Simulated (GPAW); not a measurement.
Records of electronic-structure calculations.

```
Optical response of AlN
1.0
     0.00000    2.18399    2.18399
     2.18399    0.00000    2.18399
     2.18399    2.18399    0.00000
Al N
1 1
Direct
  0.00000 0.00000 0.00000
  0.25000 0.25000 0.25000
# method: DFT, PBE, plane-wave PAW (GPAW data sets), scalar-relativistic, RPA, optical limit (and 2 further levels or steps)
# program: GPAW 26.7.0
# settings of one run: response mesh 18×18×18, line width 0.2 eV, local field cutoff 60 eV, cutoff 500 eV, RPA kernel
# cost: 3 runs, 54 s in all on 1 thread of Arm Neoverse V1, shared host (the runs of this entry)
# notes: Excitons and phonon-assisted transitions are missing; PBE gaps are as a rule too small, which pulls the onset down and ε∞ up. Distinct maxima of Im ε, read by a parabola through the highest points, lie at 7.20 eV (6.7), 7.68 eV (6.7), 11.34 eV (4.3) and 12.83 eV (4.5).
# electronic dielectric constant ε∞, mean over x, y and z (by symmetry where fewer were run) (RPA): 4.42
# main peak of Im epsilon, first axis: 7.68 eV
# centre of weight of the strongest loss peak in the window, first axis: 21.5 eV
```

[Machine, clock and banner lines and Python warnings are left out of the logs.]

[Logs are printed without paths, hosts, clocks, repeated set-up lines and the standing remarks that a program may print on its own settings, such as how far it seeks lower states.]

[Hosts, paths, dates, database ids (printed as entryN), source tags and the programs' standing remarks are cut or masked in the printed files.]
